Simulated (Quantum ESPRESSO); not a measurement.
# BaZrO3 (Pm-3m): functionals and potentials for phonons, part 2 of 3

How much do the vibrations of BaZrO3 (Pm-3m) move from one level of theory to another?

Quantum ESPRESSO 7.5; DFT LDA, scalar-relativistic, plane waves, PseudoDojo norm-conserving pseudopotentials.

So far, mean static dielectric tensor (ions relaxed, fixed cell): step 6 (modes with the sum rule) 63.6; step 12 (PBE D3(BJ) GBRV ultrasoft, cell volume +4.1 %, cutoff 45 Ry) 61.3.

## 15. Relaxing the cell and atoms, Wu-Cohen GGA, GBRV ultrasoft

The potential files stay those of the level before; they were made for another functional, which input_dft overrides.

This step: DFT Wu-Cohen GGA, scalar-relativistic, plane waves, GBRV ultrasoft pseudopotentials (Quantum ESPRESSO 7.5).

Input file relax.in:

```
 &control
    calculation='vc-relax',
    prefix='x',
    outdir='./tmp',
    pseudo_dir='./pseudo',
    tprnfor=.true.,
    tstress=.true.,
    forc_conv_thr=2.0d-05,
    etot_conv_thr=1.0d-07,
    nstep=40,
 /
 &system
    ibrav=1,
    celldm(1)=7.84169287,
    nat=5,
    ntyp=3,
    ecutwfc=54,
    ecutrho=324.0,
    input_dft='wc',
    occupations='fixed',
    nbnd=22,
 /
 &electrons
    conv_thr=1.0d-11,
    mixing_beta=0.7,
    electron_maxstep=100,
 /
 &ions
 /
 &cell
    press_conv_thr=0.2,
 /
ATOMIC_SPECIES
 Ba    137.3270  Ba.upf
 Zr     91.2240  Zr.upf
 O      15.9990  O.upf
ATOMIC_POSITIONS crystal
 Ba     0.000000000   0.000000000   0.000000000
 Zr     0.500000000   0.500000000   0.500000000
 O      0.000000000   0.500000000   0.500000000
 O      0.500000000   0.000000000   0.500000000
 O      0.500000000   0.500000000   0.000000000
K_POINTS automatic
 6 6 6 0 0 0
```

Started as:

```bash
> OMP_NUM_THREADS=1 mpirun -n 4 pw.x -nk 4 -in relax.in > relax.out
```

The job ended after 48 s (4 MPI ranks of Intel Xeon Platinum 8488C (Sapphire Rapids), shared host).

Relaxation path:

```
step  energy less that of the first step (eV)  largest force (eV/Å)  pressure (GPa)  volume (Å³)
   1                                   0.0000                0.0000            4.93        71.46
   2                                  -0.0303                0.0000            0.53        73.27
   3                                  -0.0307                0.0000            0.03        73.49
   4                                  -0.0307                0.0000            0.00        73.50
   5                                  -0.0328                0.0000            0.01        73.50
```

```csv
"conventional cell, symmetrised",before,after,change
a (Å),4.150,4.189,+0.9 %
b (Å),4.150,4.189,+0.9 %
c (Å),4.150,4.189,+0.9 %
volume (Å³/atom),14.29,14.70,+2.9 %
```

The relaxed structure:

```cif
data_structure
_symmetry_space_group_name_H-M 'P 1'
_symmetry_Int_Tables_number 1
_cell_length_a 4.1889
_cell_length_b 4.1889
_cell_length_c 4.1889
_cell_angle_alpha 90.000
_cell_angle_beta 90.000
_cell_angle_gamma 90.000
_cell_volume 73.50
loop_
_atom_site_label
_atom_site_type_symbol
_atom_site_fract_x
_atom_site_fract_y
_atom_site_fract_z
_atom_site_occupancy
Ba1 Ba 0.00000 0.00000 0.00000 1
Zr2 Zr 0.50000 0.50000 0.50000 1
O3 O 0.00000 0.50000 0.50000 1
O4 O 0.50000 0.00000 0.50000 1
O5 O 0.50000 0.50000 0.00000 1
```

Read from the output:

* volume per atom: 14.70 Å³
* pressure: 0.009 GPa
* gap on the k-mesh: 3.153 eV

The volume changes by +2.9 % from the cell with which this run began.

## 16. Self-consistent run for the response, Wu-Cohen GGA, GBRV ultrasoft

Input file scf.in:

```
 &control
    calculation='scf',
    prefix='x',
    outdir='./tmp',
    pseudo_dir='./pseudo',
    tprnfor=.true.,
    tstress=.true.,
 /
 &system
    ibrav=1,
    celldm(1)=7.91581677,
    nat=5,
    ntyp=3,
    ecutwfc=45.0,
    ecutrho=270.0,
    input_dft='wc',
    occupations='fixed',
    nbnd=22,
 /
 &electrons
    conv_thr=1.0d-12,
    mixing_beta=0.7,
    electron_maxstep=100,
 /
ATOMIC_SPECIES
 Ba    137.3270  Ba.upf
 Zr     91.2240  Zr.upf
 O      15.9990  O.upf
ATOMIC_POSITIONS crystal
 Ba     0.000000000   0.000000000   0.000000000
 Zr     0.500000000   0.500000000   0.500000000
 O      0.000000000   0.500000000   0.500000000
 O      0.500000000   0.000000000   0.500000000
 O      0.500000000   0.500000000   0.000000000
K_POINTS automatic
 8 8 8 0 0 0
```

Started as:

```bash
> OMP_NUM_THREADS=1 mpirun -n 4 pw.x -nk 4 -in scf.in > scf.out
```

Wall time 17 s (4 MPI ranks).

This step gave:

* pressure: 0.09100 GPa

## 17. Zone-centre response, Wu-Cohen GGA, GBRV ultrasoft

It starts from a fresh copy of the ground state of step 16.

Input file ph.in:

```
phonons
 &inputph
    prefix='x',
    outdir='./tmp',
    fildyn='g.dyn',
    tr2_ph=1.0d-18,
    epsil=.true.,
 /
0.000000000000 0.000000000000 0.000000000000
```

Started as:

```bash
> OMP_NUM_THREADS=1 mpirun -n 4 ph.x -nk 4 -in ph.in > ph.out
```

It took 6.9 min on 4 MPI ranks.

Numbers from this step:

| Item | Value |
| --- | --- |
| miss of the charge sum rule | 0.005720 e |
| largest acoustic frequency at the zone centre before the sum rule | 3.47 cm⁻¹ |
| highest optical zone-centre mode (no LO-TO term) | 501.5 cm⁻¹ |
| lowest optical zone-centre mode | 98.01 cm⁻¹ |
| mean high-frequency dielectric constant | 4.944 |
| largest Born charge in size (third of the trace) | 6.109 e |

Born charge (rows field, columns displacement), before the sum rule (e), principal values of the symmetric part by kind of site:

```csv
atom,atoms with these values,low,middle,high,mean
Ba1,1,2.76,2.76,2.76,2.76
Zr2,1,6.11,6.11,6.11,6.11
O3,3,-4.83,-2.02,-2.02,-2.96
```

In full for Ba1:

```
2.76 0.00 0.00
0.00 2.76 0.00
0.00 0.00 2.76
```

The acoustic modes at Γ come out as far as 3.5 cm⁻¹ from zero, where they should vanish, a small numerical error; the Born charges miss their sum rule by 0.0057 e, which is good.

## 18. Zone-centre analysis, Wu-Cohen GGA, GBRV ultrasoft

Input file dynmat.in:

```
 &input
    fildyn='g.dyn',
    asr='simple',
    fileig='dynmat.eig',
    lperm=.true.,
 /
```

Started as:

```bash
> dynmat.x -in dynmat.in > dynmat.out
```

Run time: 0.63 s. Hardware: 1 thread.

Numbers from this step:

- highest optical zone-centre mode (no LO-TO term): 501.4 cm⁻¹
- lowest optical zone-centre mode: 97.9 cm⁻¹
- mean static dielectric constant: 62.64

Unit eigenvectors of the mass-weighted matrix after the sum rule; no LO-TO term. The modes at Γ (shares of kinetic energy by element, %):

```csv
mode,frequency (cm⁻¹),symmetry,Ba %,Zr %,O %
1,0.0,acoustic,50,33,17
2,0.0,acoustic,50,33,17
3,0.0,acoustic,50,33,17
4,97.9,T1u,43,10,46
5,97.9,T1u,43,10,46
6,97.9,T1u,43,10,46
7,180.8,T2u,0,0,100
8,180.8,T2u,0,0,100
9,180.8,T2u,0,0,100
10,191.2,T1u,7,55,38
11,191.2,T1u,7,55,38
12,191.2,T1u,7,55,38
13,501.4,T1u,0,2,98
14,501.4,T1u,0,2,98
15,501.4,T1u,0,2,98
```

With Wu-Cohen GGA and GBRV ultrasoft the highest optical mode lies at 501 cm⁻¹, -4.4 % from the first level, in a cell 2.9 % larger.

## 19. Check by a frozen phonon, Wu-Cohen GGA, GBRV ultrasoft

Input file frozen.in:

```
 &control
    calculation='scf',
    prefix='x',
    outdir='./tmp',
    pseudo_dir='./pseudo',
    tprnfor=.true.,
 /
 &system
    ibrav=1,
    celldm(1)=7.91581677,
    nat=5,
    ntyp=3,
    ecutwfc=45.0,
    ecutrho=270.0,
    input_dft='wc',
    occupations='fixed',
    nbnd=22,
 /
 &electrons
    conv_thr=1.0d-11,
    mixing_beta=0.7,
    electron_maxstep=100,
 /
ATOMIC_SPECIES
 Ba    137.3270  Ba.upf
 Zr     91.2240  Zr.upf
 O      15.9990  O.upf
ATOMIC_POSITIONS crystal
 Ba     0.000000000   0.000000000  -0.000037199
 Zr     0.500000000   0.500000000   0.499782879
 O      0.000000000   0.500000000   0.498988001
 O      0.500000000   0.000000000   0.498988001
 O      0.500000000   0.500000000   0.003580918
K_POINTS automatic
 8 8 8 0 0 0
```

Started as:

```bash
> OMP_NUM_THREADS=1 mpirun -n 4 pw.x -nk 4 -in frozen.in > frozen.out
```

Elapsed: 23 s, on 4 MPI ranks.

This step gave:

```
gap on the k-mesh              : 3.154 eV
frequency from the forces      : 501.7 cm⁻¹
frequency from linear response : 501.4 cm⁻¹
```

The forces give 501.7 cm⁻¹ against 501.4 cm⁻¹ from linear response after the sum rule.

## 20. Check by a frozen phonon, Wu-Cohen GGA, GBRV ultrasoft

frozen.in, as its differences from that of step 19:

```diff
@@ -28,7 +28,7 @@
 ATOMIC_POSITIONS crystal
- Ba     0.000000000   0.000000000  -0.000037199
- Zr     0.500000000   0.500000000   0.499782879
- O      0.000000000   0.500000000   0.498988001
- O      0.500000000   0.000000000   0.498988001
- O      0.500000000   0.500000000   0.003580918
+ Ba    -0.000034834  -0.000127075   0.001828649
+ Zr     0.500021199   0.500076589   0.498896300
+ O      0.000042455   0.500249015   0.496419082
+ O      0.500068581   0.000155941   0.496419082
+ O      0.500068581   0.500249015  -0.002241952
 K_POINTS automatic
```

Run time: 65 s. Hardware: 4 MPI ranks.

This step gave:

| Item | Value |
| --- | --- |
| frequency from the forces | 98.1 cm⁻¹ |
| frequency from linear response | 97.9 cm⁻¹ |

The forces give 98.1 cm⁻¹ against 97.9 cm⁻¹ from linear response after the sum rule.

## 21. Relaxing the cell and atoms, vdW-DF-cx, GBRV ultrasoft

The potential files stay those of the level before; they were made for another functional, which input_dft overrides.

This step: DFT vdW-DF-cx, scalar-relativistic, plane waves, GBRV ultrasoft pseudopotentials (Quantum ESPRESSO 7.5).

relax.in, as its differences from that of step 15:

```diff
@@ -18,3 +18,3 @@
     ecutrho=324.0,
-    input_dft='wc',
+    input_dft='vdw-df-cx',
     occupations='fixed',
```

Started as:

```bash
> OMP_NUM_THREADS=1 mpirun -n 4 pw.x -nk 4 -in relax.in > relax.out
```

Elapsed: 87 s, on 4 MPI ranks; 5.8 min of CPU time.

The steps of the relaxation:

```
step  energy less that of the first step (eV)  largest force (eV/Å)  pressure (GPa)  volume (Å³)
   1                                   0.0000                0.0000            5.50        71.46
   2                                  -0.0377                0.0000            0.60        73.48
   3                                  -0.0382                0.0000            0.03        73.73
   4                                  -0.0382                0.0000            0.00        73.75
   5                                  -0.0382                0.0000            0.00        73.75
   6                                  -0.0406                0.0000            0.01        73.75
```

```csv
"conventional cell, symmetrised",before,after,change
a (Å),4.150,4.194,+1.1 %
b (Å),4.150,4.194,+1.1 %
c (Å),4.150,4.194,+1.1 %
volume (Å³/atom),14.29,14.75,+3.2 %
```

Final coordinates:

```
CELL_PARAMETERS angstrom
4.19357 0.00000 0.00000
0.00000 4.19357 0.00000
0.00000 0.00000 4.19357
ATOMIC_POSITIONS crystal
Ba 0.00000 0.00000 0.00000
Zr 0.50000 0.50000 0.50000
O 0.00000 0.50000 0.50000
O 0.50000 0.00000 0.50000
O 0.50000 0.50000 0.00000
```

This step gave:

```
volume per atom   : 14.75 Å³
pressure          : 0.01 GPa
gap on the k-mesh : 3.201 eV
```

The volume changes by +3.2 % from the cell with which this run began.

## 22. Self-consistent run for the response, vdW-DF-cx, GBRV ultrasoft

scf.in, as its differences from that of step 16:

```diff
@@ -10,3 +10,3 @@
     ibrav=1,
-    celldm(1)=7.91581677,
+    celldm(1)=7.92469168,
     nat=5,
@@ -15,3 +15,3 @@
     ecutrho=270.0,
-    input_dft='wc',
+    input_dft='vdw-df-cx',
     occupations='fixed',
```

Started as:

```bash
> OMP_NUM_THREADS=1 mpirun -n 4 pw.x -nk 4 -in scf.in > scf.out
```

Elapsed: 38 s, on 4 MPI ranks.

This step gave:

* pressure: 0.09700 GPa
* gap on the k-mesh: 3.202 eV

## 23. Zone-centre response, vdW-DF-cx, GBRV ultrasoft

It starts from a fresh copy of the ground state of step 22.

ph.in is that of step 17.

Started as:

```bash
> OMP_NUM_THREADS=1 mpirun -n 4 ph.x -nk 4 -in ph.in > ph.out
```

It took 9.6 min on 4 MPI ranks; 38 min of CPU time.

Read from the output:

```yaml
miss_of_the_charge_sum_rule: 0.005610 e
largest_acoustic_frequency_at_the_zone_centre_before_the_sum_rule: 6.18 cm⁻¹
highest_optical_zone_centre_mode_no_lo_to_term: 502.5 cm⁻¹
lowest_optical_zone_centre_mode: 106.8 cm⁻¹
mean_high_frequency_dielectric_constant: 4.893
largest_born_charge_in_size_third_of_the_trace: 6.116 e
```

Born charge (rows field, columns displacement), before the sum rule (e), principal values of the symmetric part by kind of site:

```csv
atom,atoms with these values,low,middle,high,mean
Ba1,1,2.75,2.75,2.75,2.75
Zr2,1,6.12,6.12,6.12,6.12
O3,3,-4.84,-2.02,-2.02,-2.96
```

In full for Ba1:

```
2.75 0.00 0.00
0.00 2.75 0.00
0.00 0.00 2.75
```

The acoustic modes at Γ come out as far as 6.2 cm⁻¹ from zero, where they should vanish, a small numerical error; the Born charges miss their sum rule by 0.0056 e, which is good.

## 24. Modes with the sum rule, vdW-DF-cx, GBRV ultrasoft

dynmat.in is that of step 18.

Started as:

```bash
> dynmat.x -in dynmat.in > dynmat.out
```

Elapsed: 0.59 s, on 1 thread.

Numbers from this step:

| Property | Result |
| --- | --- |
| lowest optical zone-centre mode | 106.7 cm⁻¹ |
| mean static dielectric constant | 55.07 |

Unit eigenvectors of the mass-weighted matrix after the sum rule; no LO-TO term. Modes at Γ, with each element's share of the kinetic energy:

```csv
mode,frequency (cm⁻¹),Ba %,Zr %,O %
1,0.0,50,33,17
2,0.0,50,33,17
3,0.0,50,33,17
4,106.7,44,12,44
5,106.7,44,12,44
6,106.7,44,12,44
7,188.7,0,0,100
8,188.7,0,0,100
9,188.7,0,0,100
10,191.2,6,53,41
11,191.2,6,53,41
12,191.2,6,53,41
13,502.5,0,2,98
14,502.5,0,2,98
15,502.5,0,2,98
```

With vdW-DF-cx and GBRV ultrasoft the highest optical mode lies at 502 cm⁻¹, -4.2 % from the first level, in a cell 3.2 % larger.

## 25. A frozen mode, vdW-DF-cx, GBRV ultrasoft

Input file frozen.in:

```
 &control
    calculation='scf',
    prefix='x',
    outdir='./tmp',
    pseudo_dir='./pseudo',
    tprnfor=.true.,
 /
 &system
    ibrav=1,
    celldm(1)=7.92469168,
    nat=5,
    ntyp=3,
    ecutwfc=45.0,
    ecutrho=270.0,
    input_dft='vdw-df-cx',
    occupations='fixed',
    nbnd=22,
 /
 &electrons
    conv_thr=1.0d-11,
    mixing_beta=0.7,
    electron_maxstep=100,
 /
ATOMIC_SPECIES
 Ba    137.3270  Ba.upf
 Zr     91.2240  Zr.upf
 O      15.9990  O.upf
ATOMIC_POSITIONS crystal
 Ba     0.000001996  -0.000035670   0.000000000
 Zr     0.500012084   0.499784770   0.500000000
 O     -0.000200818   0.498977971   0.500000000
 O      0.500057321   0.003576908   0.500000000
 O      0.500057321   0.498977971   0.000000000
K_POINTS automatic
 8 8 8 0 0 0
```

Started as:

```bash
> OMP_NUM_THREADS=1 mpirun -n 4 pw.x -nk 4 -in frozen.in > frozen.out
```

Elapsed: 70 s, on 4 MPI ranks.

This step gave:

```
frequency from the forces      : 502.7 cm⁻¹
frequency from linear response : 502.5 cm⁻¹
```

The forces give 502.7 cm⁻¹ against 502.5 cm⁻¹ from linear response after the sum rule.

## 26. Check by a frozen phonon, vdW-DF-cx, GBRV ultrasoft

frozen.in, as its differences from that of step 25:

```diff
@@ -28,7 +28,7 @@
 ATOMIC_POSITIONS crystal
- Ba     0.000001996  -0.000035670   0.000000000
- Zr     0.500012084   0.499784770   0.500000000
- O     -0.000200818   0.498977971   0.500000000
- O      0.500057321   0.003576908   0.500000000
- O      0.500057321   0.498977971   0.000000000
+ Ba     0.001911088   0.001073157  -0.000466415
+ Zr     0.498780329   0.499315019   0.500297692
+ O     -0.002298173   0.497991687   0.500872537
+ O      0.496423092  -0.001290566   0.500872537
+ O      0.496423092   0.497991687   0.000560987
 K_POINTS automatic
```

Run time: 87 s. Hardware: 4 MPI ranks; 5.8 min of CPU time.

This step gave:

```
gap on the k-mesh              : 3.203 eV
frequency from the forces      : 106.7 cm⁻¹
frequency from linear response : 106.7 cm⁻¹
```

The forces give 106.7 cm⁻¹ against 106.7 cm⁻¹ from linear response after the sum rule.

## 27. Relaxing the cell and atoms, LDA, JTH PAW

The potential files change with the level, under the same file names as before.

This step: DFT LDA, scalar-relativistic, plane waves, JTH PAW pseudopotentials (Quantum ESPRESSO 7.5).

relax.in, as its differences from that of step 21:

```diff
@@ -16,5 +16,4 @@
     ntyp=3,
-    ecutwfc=54,
-    ecutrho=324.0,
-    input_dft='vdw-df-cx',
+    ecutwfc=60,
+    ecutrho=300.0,
     occupations='fixed',
```

Started as:

```bash
> OMP_NUM_THREADS=1 mpirun -n 4 pw.x -nk 4 -in relax.in > relax.out
```

Wall time 31 s (4 MPI ranks); 2 min of CPU time.

Little changed from the start: no atom moved by 0.005 Å and no cell edge by 0.1 %.

This step gave:

```
volume per atom   : 14.29 Å³
pressure          : -0.003000 GPa
gap on the k-mesh : 3.144 eV
```

## 28. Ground state, LDA, JTH PAW

scf.in, as its differences from that of step 22:

```diff
@@ -10,8 +10,7 @@
     ibrav=1,
-    celldm(1)=7.92469168,
+    celldm(1)=7.84137779,
     nat=5,
     ntyp=3,
-    ecutwfc=45.0,
-    ecutrho=270.0,
-    input_dft='vdw-df-cx',
+    ecutwfc=50.0,
+    ecutrho=250.0,
     occupations='fixed',
```

Started as:

```bash
> OMP_NUM_THREADS=1 mpirun -n 4 pw.x -nk 4 -in scf.in > scf.out
```

Run time: 14 s. Hardware: 4 MPI ranks; 57 s of CPU time.

Numbers from this step:

| Item | Value |
| --- | --- |
| pressure | 0.021 GPa |

## 29. Zone-centre response, LDA, JTH PAW

It starts from a fresh copy of the ground state of step 28.

ph.in is that of step 23.

Started as:

```bash
> OMP_NUM_THREADS=1 mpirun -n 4 ph.x -nk 4 -in ph.in > ph.out
```

Elapsed: 6.5 min, on 4 MPI ranks.

This step gave:

| Item | Value |
| --- | --- |
| miss of the charge sum rule | 0.003780 e |
| largest acoustic frequency at the zone centre before the sum rule | 1.59 cm⁻¹ |
| highest optical zone-centre mode (no LO-TO term) | 522.8 cm⁻¹ |
| lowest optical zone-centre mode | 104.5 cm⁻¹ |
| mean high-frequency dielectric constant | 4.916 |
| largest Born charge in size (third of the trace) | 6.104 e |

(Continued in part 3 of 3.)

[Host names and launcher messages were left out of these logs when they were recorded.]

[Logs are printed without paths, hosts, clocks, repeated set-up lines and the standing remarks that a program may print on its own settings, such as how far it seeks lower states.]

[Hosts, paths, dates, database ids (printed as entryN), source tags and the programs' standing remarks are cut or masked in the printed files.]
